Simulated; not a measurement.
# How HfS2 (P-3m1) expands on warming, part 2 of 2

How much does HfS2 expand with temperature? The starting cell is a computed one from a database.

DFT PBEsol, scalar-relativistic, plane waves, PAW; PAW set soft_1.

So far. Step 2 (Probe on a coarse mesh): The start is under -1.4 GPa at this level and looks like an insulator or semiconductor on this mesh. Step 4 (Tight relaxation): The residual pressure is -3.0e-4 GPa, small enough for phonons. The relaxed cell has a = 3.593, c = 5.946 Å (conventional setting).

### 5. Phonons on strained cells

Thermal expansion follows from how the free energy of the vibrations (and of the electrons in a metal) changes with strain, so the program makes strained cells, their phonons and a fit in one run.

The input, input.yaml:

```yaml
crystal:
  lattice:
    - [3.5931024363, 0.0, 0.0]
    - [-1.7965512182, 3.1117179882, 0.0]
    - [0.0, 0.0, 5.9463232859]
  atoms:
    - { symbol: Hf, position: [0.0, 0.0, 0.0] }
    - { symbol: S, position: [0.6666666667, 0.3333333333, 0.7562914222] }
    - { symbol: S, position: [0.3333333333, 0.6666666667, 0.2437085778] }
kpoints:
  mp_grid: { grid: [9, 9, 6] }
hamiltonian:
  xc: pbesol
  pseudopotentials: { kind: paw, paw: { folder: soft_1 }, xc_functional: pbe }
scf:
  occupations: { method: fixed }
  lower_state_search: "off"
output:
  eigenvalues: true
phonons:
  method: dfpt
  qmesh: [3, 3, 2]
  temperatures: { t_max: 800.0, t_step: 50 }
  thermal_expansion: {}
```

Command:

```sh
dft run input.yaml --threads 18 --pin off --max-ram 92160MiB --backend cuda --events-out ev --progress --plain --runs-dir out --max-vram 78GiB
```

Numbers of over 12 decimals in the logs are rounded to 6 here.

Output:

```text
Warning: phonons: the dynamical matrix that this run interpolates holds no multipole term above the dipole-dipole one, and a site of this crystal is no centre of inversion, so its interpolated transverse optical and acoustic branches and sound speeds can stay off near Gamma, and the density of states and the thermodynamics with them. What a run solves at a wave vector of phonons.qpoints, Gamma apart, where the deck admits one, is free of this, and under fd what a larger phonons.supercell samples
[...]
Crystal: 3 atoms, lattice volume = 66.484 Å³
Basis set: ecut = 487.2 eV, 1653 PW (Γ), exchange–correlation on 54×54×90 points (8 copies of the dense FFT grid, shifted against one another)
Bands: 23, of which v1, the nominal top of the filled ones, is band 19 counted from 1 (18 counted from 0)
Symmetry: 12 space group operations
[...]
k-points: 62 of 486
[...]
SCF iter   1: F=—  HF=-17375.166465 eV  |F-HF|=—  |Δ(HF+E_count)|=         —  Δρ=6.38e-2  dr2=8.50e0  ethr=3.10e-3  ⟨swp⟩=4.3  Hψ=5770  notcnv=0  defer=112
[...]
SCF iter   2: F=—  HF=-17373.565670 eV  |F-HF|=—  |Δ(HF+E_count)|=    1.60e0  Δρ=2.35e-2  dr2=6.23e-1  ethr=3.10e-3  ⟨swp⟩=3.2  Hψ=3329  notcnv=0  defer=100
[...]
SCF iter  12: F=-17373.350003 eV  HF=-17373.350003 eV  |F-HF|=7.28e-12  |Δ(HF+E_count)|=  1.09e-10  Δρ=1.18e-7  dr2=7.72e-12  ethr=1.00e-12  ⟨swp⟩=10.9  Hψ=10374  notcnv=0
SCF 1 converged in 12 iterations: F = -17373.350003 eV  dr2 = 7.72e-12
[...]
relax step   1: F+E_penalty+E_count = -17373.35000269 eV  Δ(F+E_penalty+E_count) = +0.000e0 eV  max|allowed force component| = 7.836e-4 eV/Å  Δτ_max = 0.0000 Å  (12 SCF iters, accepted)
[...]
SCF iter   2: F=—  HF=-17373.350003 eV  |F-HF|=—  |Δ(HF+E_count)|=   1.22e-5  Δρ=2.64e-6  dr2=5.17e-9  ethr=3.79e-11  ⟨swp⟩=2.1  Hψ=1949  notcnv=0
[...]
SCF 2 converged in 5 iterations: F = -17373.350003 eV  dr2 = 2.00e-11
relax step   2: F+E_penalty+E_count = -17373.35000269 eV  Δ(F+E_penalty+E_count) = +9.459e-10 eV  max|allowed force component| = 7.913e-4 eV/Å  Δτ_max = 0.0001 Å  (5 SCF iters, rejected (line search))
[...]
SCF 3 converged in 4 iterations: F = -17373.350003 eV  dr2 = 2.28e-11
relax step   3: F+E_penalty+E_count = -17373.35000274 eV  Δ(F+E_penalty+E_count) = -4.977e-8 eV  max|allowed force component| = 1.092e-8 eV/Å  Δτ_max = 0.0001 Å  (4 SCF iters, accepted)
SCF converged after 4 iterations
[...]
thermal expansion, electrons of cell 18: device memory: the entry about to start is reckoned to put 2.2 GiB on a device that reports 177.0 GiB free (of which the cap on the GPU budget leaves the run 78.0 GiB)
thermal expansion: electrons of cell 19
[...]
thermal expansion: phonons of cell 9
thermal expansion, phonons of cell 9: device memory: the entry about to start is reckoned to put 2.1 GiB on a device that reports 177.0 GiB free (of which the cap on the GPU budget leaves the run 78.0 GiB)
thermal expansion: phonons of cell 10
[...]
thermal expansion: phonons of cell 11
[...]
thermal expansion: phonons of cell 12
[...]
thermal expansion: phonons of cell 13
[...]
thermal expansion: phonons of cell 14
[...]
--- Relaxed structure (3 steps of the walk, 2 accepted, 0 SCFs on fresh bases) ---
  F+E_penalty+E_count = -17373.35000274 eV   max|allowed force component| = 1.092e-8 eV/Å
  atoms:
    - { symbol: Hf, position: [0, 0, 0] }
    - { symbol: S, position: [0.666667, 0.333333, 0.756302] }
    - { symbol: S, position: [0.333333, 0.666667, 0.243698] }
--- Thermal expansion: 19 cells in 3 rounds, 0 GPa ---
  no lower state was looked for at cell 6: scf.lower_state_search: off
  without vibrations: a 3.59300, b 3.59300, c 5.94520 Å, V 66.4678 Å³, B 15.21 GPa
  at 0 K: a 3.59809, b 3.59809, c 5.95777 Å, V 66.7973 Å³, B 14.95 GPa
  zero-point expansion: a +0.142, b +0.142, c +0.211, V +0.496 %
      T/K        a/Å        b/Å        c/Å       V/Å³ | expansion of a, b, c, V (1e-6/K)   | that of V in the mean from 25 °C | C_P, C_V (J/mol K of the cell) | B_T, B_S (GPa)
     0.00    3.59809    3.59809    5.95777    66.7973 |    0.00    0.00    0.00    0.00 |   38.78 |     0.000     0.000 |    14.95    14.95
   100.00    3.59914    3.59914    5.96886    66.9607 |    6.03    6.03   26.25   38.31 |   46.14 |    38.733    38.647 |    14.51    14.55
   200.00    3.60194    3.60194    5.98574    67.2546 |    8.96    8.96   29.48   47.39 |   48.86 |    61.268    61.014 |    13.94    14.00
   298.15    3.60531    3.60531    6.00335    67.5786 |    9.95    9.95   30.20   50.10 |       - |    68.528    68.120 |    13.38    13.46
   350.00    3.60720    3.60720    6.01277    67.7556 |   10.24   10.24   30.27   50.74 |   50.51 |    70.427    69.945 |    13.09    13.18
   450.00    3.61097    3.61097    6.03097    68.1028 |   10.62   10.62   30.13   51.37 |   51.08 |    72.600    71.988 |    12.56    12.67
   550.00    3.61485    3.61485    6.04907    68.4544 |   10.90   10.90   29.78   51.57 |   51.45 |    73.840    73.113 |    12.06    12.18
   650.00    3.61884    3.61884    6.06697    68.8083 |   11.13   11.13   29.29   51.54 |   51.72 |    74.655    73.826 |    11.59    11.72
   750.00    3.62290    3.62290    6.08459    69.1633 |   11.34   11.34   28.67   51.34 |   51.89 |    75.253    74.335 |    11.14    11.28
   800.00    3.62497    3.62497    6.09326    69.3408 |   11.44   11.44   28.32   51.19 |   51.96 |    75.503    74.546 |    10.93    11.07
  stiffness (GPa) against the strains that keep the symmetry, 3 along the crystal's axis
    without vibrations: C11 + C12 163.97, C13 1.89, C33 17.86
  the static fit leaves 0.000 meV an atom of the energies and, of the stresses, 0.000 GPa of each cell's largest along a strain (root mean squares over the cells), whose Pulay part it has at -0.012 GPa
  vibrations' free energy: its fit leaves 0.0003 meV an atom at the most
  the electrons' free energy at temperature is in it; its fit leaves 0.0004 meV an atom at the most
  free energies summed between the sampled wave vectors
  estimated error of the fitted expansion in any direction: up to 2.983e-6/K, at 800 K (an estimate, not a bound: it was exceeded on models of known expansion)
  by sums over the sampled wave vectors an expansion of the volume parts by up to 168.90e-6/K
  by a static energy of one degree less an expansion of the volume parts by up to 1.85e-6/K
  the FFT grids of the static calculations differ: 27 × 27 × 45, 27 × 27 × 48
  band gaps on the cells' k-points are 0.813 to 1.141 eV
```

Elapsed: 3 min, on 1 × NVIDIA GB200 with 18 threads of Arm Neoverse V2, shared host; peak memory 3.4 GiB; 13 min of CPU time.

This step gave:

```
pressure                                         : -0.004694 GPa
gap on the k-mesh                                : 0.9617 eV
volume expansion coefficient at 298 K            : 50.10 1e-6/K
C_P at 298 K                                     : 22.84 J/mol-atom/K
entropy at 298 K                                 : 30.78 J/mol-atom/K
isothermal bulk modulus at 298 K                 : 13.38 GPa
Grüneisen parameter at 298 K                     : 0.4004
volume at 298 K                                  : 22.53 Å³/atom
principal linear expansion coefficients at 298 K : 9.946, 9.946, 30.2 1e-6/K
```

Strained cells of the study; zero-point energy where phonons were solved; the pressures are stresses at a fixed cutoff and can carry an offset from the finite basis. Expansion cells, by row:

| cell | \|a\| (Å) | \|b\| (Å) | \|c\| (Å) | V (Å³/atom) | E - E_lowest (meV/atom) | pressure, compression positive (GPa) | gap (eV) | zero-point energy (meV/atom) |
| --- | --- | --- | --- | --- | --- | --- | --- | --- |
| 1 | 3.593 | 3.593 | 5.946 | 22.16 | 0 | -0.017 | 0.9617 | - |
| 2 | 3.622 | 3.622 | 5.994 | 22.7 | 1.542 | -0.911 | 1.047 | - |
| 3 | 3.565 | 3.565 | 5.899 | 21.64 | 1.56 | 0.966 | 0.8431 | - |
| 4 | 3.576 | 3.576 | 6.005 | 22.16 | 0.636 | 0.466 | 0.8947 | - |
| 5 | 3.611 | 3.611 | 5.888 | 22.16 | 0.639 | -0.476 | 0.9559 | - |
| 6 | 3.593 | 3.593 | 5.948 | 22.17 | 0 | -0.019 | 0.9626 | 38.53 |
| 7 | 3.611 | 3.611 | 5.978 | 22.5 | 0.617 | -0.588 | 1.017 | 38.18 |
| 8 | 3.584 | 3.584 | 5.977 | 22.17 | 0.161 | 0.219 | 0.9288 | 38.66 |
| 9 | 3.601 | 3.601 | 6.012 | 22.5 | 0.254 | -0.31 | 0.9964 | 38.34 |
| 10 | 3.608 | 3.608 | 6.077 | 22.84 | 0.929 | -0.569 | 1.031 | 38.16 |
| 11 | 3.616 | 3.616 | 6.143 | 23.18 | 1.954 | -0.802 | 1.065 | 37.99 |
| 12 | 3.623 | 3.623 | 6.209 | 23.53 | 3.269 | -1.013 | 1.099 | 37.83 |
| 13 | 3.623 | 3.623 | 6.067 | 22.99 | 2.04 | -0.983 | 1.087 | 37.9 |
| 14 | 3.609 | 3.609 | 6.219 | 23.38 | 2.179 | -0.607 | 1.044 | 38.09 |
| 15 | 3.557 | 3.557 | 5.889 | 21.51 | 2.446 | 1.225 | 0.8125 | - |
| 16 | 3.575 | 3.575 | 5.918 | 21.84 | 0.598 | 0.585 | 0.8884 | - |
| 17 | 3.633 | 3.633 | 6.292 | 23.97 | 5.232 | -1.249 | 1.141 | - |
| 18 | 3.579 | 3.579 | 6.097 | 22.54 | 0.972 | 0.294 | 0.9153 | - |
| 19 | 3.638 | 3.638 | 6.058 | 23.14 | 3.891 | -1.385 | 1.116 | - |

Quasi-harmonic; a, b, c are the run's own cell vectors. Expansion, by row:

| T (K) | a (Å) | b (Å) | c (Å) | alpha (deg) | beta (deg) | gamma (deg) | cell volume (Å³/cell) | alpha_a (1e-6/K) | alpha_b (1e-6/K) | alpha_c (1e-6/K) | alpha_V (1e-6/K) | C_P (J/mol-atom/K) | C_V (J/mol-atom/K) | S (J/mol-atom/K) | B_T (GPa) | B_S (GPa) | Grueneisen | extrapolation | fit error (1e-6/K) |
| --- | --- | --- | --- | --- | --- | --- | --- | --- | --- | --- | --- | --- | --- | --- | --- | --- | --- | --- | --- |
| 0 | 3.598 | 3.598 | 5.958 | 90 | 90 | 120 | 66.8 | 0 | 0 | 0 | 0 | 0 | 0 | 0 | 14.95 | 14.95 | - | 0 | 0 |
| 50 | 3.598 | 3.598 | 5.962 | 90 | 90 | 120 | 66.85 | 3 | 3 | 21.92 | 27.93 | 5.933 | 5.926 | 4.061 | 14.79 | 14.81 | 0.935 | 0 | 0.32 |
| 100 | 3.599 | 3.599 | 5.969 | 90 | 90 | 120 | 66.96 | 6.03 | 6.03 | 26.25 | 38.31 | 12.91 | 12.88 | 10.34 | 14.51 | 14.55 | 0.58 | 0 | 0.45 |
| 150 | 3.6 | 3.6 | 5.977 | 90 | 90 | 120 | 67.1 | 7.92 | 7.92 | 28.42 | 44.25 | 17.75 | 17.69 | 16.58 | 14.23 | 14.27 | 0.479 | 0 | 0.64 |
| 200 | 3.602 | 3.602 | 5.986 | 90 | 90 | 120 | 67.25 | 8.96 | 8.96 | 29.48 | 47.39 | 20.42 | 20.34 | 22.09 | 13.94 | 14 | 0.438 | 0 | 0.79 |
| 250 | 3.604 | 3.604 | 5.995 | 90 | 90 | 120 | 67.42 | 9.56 | 9.56 | 29.99 | 49.11 | 21.94 | 21.83 | 26.83 | 13.65 | 13.72 | 0.416 | 0 | 0.9 |
| 298.1 | 3.605 | 3.605 | 6.003 | 90 | 90 | 120 | 67.58 | 9.95 | 9.95 | 30.2 | 50.1 | 22.84 | 22.71 | 30.78 | 13.38 | 13.46 | 0.4 | 0 | 0.97 |
| 300 | 3.605 | 3.605 | 6.004 | 90 | 90 | 120 | 67.58 | 9.96 | 9.96 | 30.21 | 50.12 | 22.87 | 22.73 | 30.92 | 13.37 | 13.45 | 0.4 | 0 | 0.97 |
| 350 | 3.607 | 3.607 | 6.013 | 90 | 90 | 120 | 67.76 | 10.24 | 10.24 | 30.27 | 50.74 | 23.48 | 23.32 | 34.49 | 13.09 | 13.18 | 0.388 | 0 | 1.02 |
| 400 | 3.609 | 3.609 | 6.022 | 90 | 90 | 120 | 67.93 | 10.45 | 10.45 | 30.23 | 51.13 | 23.89 | 23.71 | 37.66 | 12.82 | 12.92 | 0.377 | 0 | 1.03 |
| 450 | 3.611 | 3.611 | 6.031 | 90 | 90 | 120 | 68.1 | 10.62 | 10.62 | 30.13 | 51.37 | 24.2 | 24 | 40.49 | 12.56 | 12.67 | 0.368 | 0 | 1.03 |
| 500 | 3.613 | 3.613 | 6.04 | 90 | 90 | 120 | 68.28 | 10.77 | 10.77 | 29.98 | 51.51 | 24.43 | 24.21 | 43.05 | 12.31 | 12.42 | 0.359 | 0 | 1.14 |
| 550 | 3.615 | 3.615 | 6.049 | 90 | 90 | 120 | 68.45 | 10.9 | 10.9 | 29.78 | 51.57 | 24.61 | 24.37 | 45.39 | 12.06 | 12.18 | 0.351 | 0 | 1.32 |
| 600 | 3.617 | 3.617 | 6.058 | 90 | 90 | 120 | 68.63 | 11.01 | 11.01 | 29.55 | 51.58 | 24.76 | 24.5 | 47.54 | 11.82 | 11.94 | 0.343 | 0 | 1.57 |
| 650 | 3.619 | 3.619 | 6.067 | 90 | 90 | 120 | 68.81 | 11.13 | 11.13 | 29.29 | 51.54 | 24.89 | 24.61 | 49.52 | 11.59 | 11.72 | 0.335 | 0 | 1.88 |
| 700 | 3.621 | 3.621 | 6.076 | 90 | 90 | 120 | 68.99 | 11.23 | 11.23 | 29 | 51.46 | 24.99 | 24.7 | 51.37 | 11.36 | 11.49 | 0.328 | 0 | 2.23 |
| 750 | 3.623 | 3.623 | 6.085 | 90 | 90 | 120 | 69.16 | 11.34 | 11.34 | 28.67 | 51.34 | 25.08 | 24.78 | 53.1 | 11.14 | 11.28 | 0.321 | 0 | 2.61 |
| 800 | 3.625 | 3.625 | 6.093 | 90 | 90 | 120 | 69.34 | 11.44 | 11.44 | 28.32 | 51.19 | 25.17 | 24.85 | 54.72 | 10.93 | 11.07 | 0.314 | 0 | 2.98 |

Table of expansion coefficient by temperature; values in 1e-6/K:

| temperature (K) | volume | principal 1 | principal 3 |
| --- | --- | --- | --- |
| 0 | 0 | 0 | 0 |
| 50 | 27.9 | 3 | 21.9 |
| 100 | 38.3 | 6.03 | 26.2 |
| 150 | 44.2 | 7.92 | 28.4 |
| 200 | 47.4 | 8.96 | 29.5 |
| 250 | 49.1 | 9.56 | 30.0 |
| 298 | 50.1 | 9.95 | 30.2 |
| 300 | 50.1 | 9.96 | 30.2 |
| 350 | 50.7 | 10.2 | 30.3 |
| 400 | 51.1 | 10.4 | 30.2 |
| 450 | 51.4 | 10.6 | 30.1 |
| 500 | 51.5 | 10.8 | 30.0 |
| 550 | 51.6 | 10.9 | 29.8 |
| 600 | 51.6 | 11.0 | 29.6 |
| 650 | 51.5 | 11.1 | 29.3 |
| 700 | 51.5 | 11.2 | 29 |
| 750 | 51.3 | 11.3 | 28.7 |
| 800 | 51.2 | 11.4 | 28.3 |

At 298 K the volume expansion is 50.1 × 10⁻⁶/K and B_T is 13.4 GPa. The program raised the cutoff to 487.2 eV by itself: with no cutoff typed, the study takes about 1.16 times the default for its relaxations and scales it with the volume for the phonons.

### 6. What came out

| Item | Value |
| --- | --- |
| settings of these figures | PBEsol, 487.2 eV, k 9×9×6, q 3×3×2 |
| C_P at 298 K | 22.84 J/mol-atom/K |
| entropy at 298 K | 30.78 J/mol-atom/K |
| isothermal bulk modulus at 298 K | 13.38 GPa |
| volume at 298 K | 22.53 Å³/atom |

What this shows: No expansion can be quoted for HfS2: by the log the coefficient moves by up to 169 × 10⁻⁶/K with the way the phonon sums are taken, more than any value in its table, so a denser q-mesh is needed. The expansion is anisotropic: the principal values at 298 K run from 9.95 to 30.2 × 10⁻⁶/K. At some temperatures (first at 650 K) the program's own estimate of the fit error is large against the linear coefficients, so those rows are unreliable. C_P at room temperature is 92 % of the classical 3R an atom, so the stiffest modes are still partly frozen out. The interpolation has no quadrupole term, so branches near the zone centre are less sure, since this crystal has sites that are not centres of inversion. The PAW files were made for PBE and are used here under another functional, for which the program regenerates the frozen cores.

[Logs are printed without paths, hosts, clocks, repeated set-up lines and the standing remarks that a program may print on its own settings, such as how far it seeks lower states.]

[Hosts, paths, dates, database ids (printed as entryN), source tags and the programs' standing remarks are cut or masked in the printed files.]

[A step with changed settings may run another functional than the one named; its input shows which.]
